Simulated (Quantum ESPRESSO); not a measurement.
# Monolayer HfNCl under biaxial strain: gap (PBEsol, Quantum ESPRESSO)

How does the gap of monolayer HfNCl follow an in-plane strain, and what is it for the row left out?

All values are computed: Quantum ESPRESSO 7.5, PBEsol, plane waves, scalar-relativistic unless marked; slabs or sheets with vacuum, the vacuum level from the planar mean of the electrostatic potential. Both in-plane vectors are scaled from the parent's lattice and the atoms relaxed.

```
strain (%)  ionisation potential (eV)  affinity (eV)  gap (eV)                                                gap on the path
        -4                       6.40           3.99      2.41                                          indirect, from Γ to K
        -3                       6.46           4.07      2.39                                          indirect, from Γ to K
        -2                          ?              ?         ?                                                              ?
        -1                       6.61           4.24      2.37                    indirect, from a point between K and Γ to K
        +0                       6.68           4.32      2.36                    indirect, from a point between K and Γ to K
        +1                       6.73           4.37      2.36  nearly direct (the least direct gap, at K, is within 0.03 eV)
        +2                       6.71           4.42      2.29                                                    direct at K
        +3                       6.68           4.45      2.23                                                    direct at K
        +4                       6.66           4.47      2.19                                                    direct at K
```

**Fit.** A least-squares line through the shown values, as rounded, is gap = 2.33 − 0.0259 × strain (%); it misses them by 0.06 eV at most. The fit misses the rows by 0.03 eV on average, and their plain mean by 0.07 eV, so the fit does better. The band edges change their place in the zone along the series, which bends the curves. One line is then a poor summary.

**The withheld row.** The prediction is 2.33 − 0.0259 × (-2) = 2.38 eV. The run gave ionisation potential 6.54 eV, affinity 4.16 eV, gap 2.38 eV, gap on the path indirect, from Γ to K. The miss in gap is +0.00 eV, within the scatter of the fitted rows. The mean of the shown rows would have missed by +0.05 eV.

Kohn–Sham gaps are too small, so the affinities are too large and the ionisation potentials usually too small; differences between like compounds are more trustworthy than the values.

Wall times in the study that this comes from, which may hold more runs than are used here (HfNCl, 6 atoms, cutoff 544.2 eV), on shared hosts:

| program | run | level | k-mesh | hardware | runs | wall time |
| --- | --- | --- | --- | --- | --- | --- |
| Quantum ESPRESSO's pw.x | relaxation of atoms | PBEsol+D3(BJ) | 6×6×1 | 4 MPI ranks of Intel Xeon at 2.70GHz | 8 | 3.1 to 4.7 min each |
| Quantum ESPRESSO's pw.x | SCF | PBEsol | 12×12×1 | 4 MPI ranks of Intel Xeon at 2.70GHz | 8 | 58 s to 1.8 min each |
| Quantum ESPRESSO's pp.x and average.x | post-processing | PBEsol | 12×12×1 | 1 thread of Intel Xeon at 2.70GHz | 8 | 4.2 to 6.3 s each |
| Quantum ESPRESSO's pw.x | bands at fixed density | PBEsol | – | 4 MPI ranks of Intel Xeon at 2.70GHz | 8 | 43 to 78 s each |
| Quantum ESPRESSO's pw.x | relaxation of atoms | PBEsol+D3(BJ) | 6×6×1 | 4 MPI ranks of Arm Neoverse V2 | 1 | 2.3 min |
| Quantum ESPRESSO's pw.x | SCF | PBEsol | 12×12×1 | 4 MPI ranks of Arm Neoverse V2 | 1 | 53 s |
| Quantum ESPRESSO's pp.x and average.x | post-processing | PBEsol | 12×12×1 | 1 thread of Arm Neoverse V2 | 1 | 2.3 s |
| Quantum ESPRESSO's pw.x | bands at fixed density | PBEsol | – | 4 MPI ranks of Arm Neoverse V2 | 1 | 46 s |

Each time is that of one step. Some steps read the files of earlier runs, which need not all be listed here.

[Logs are printed without paths, hosts, clocks, repeated set-up lines and the standing remarks that a program may print on its own settings, such as how far it seeks lower states.]
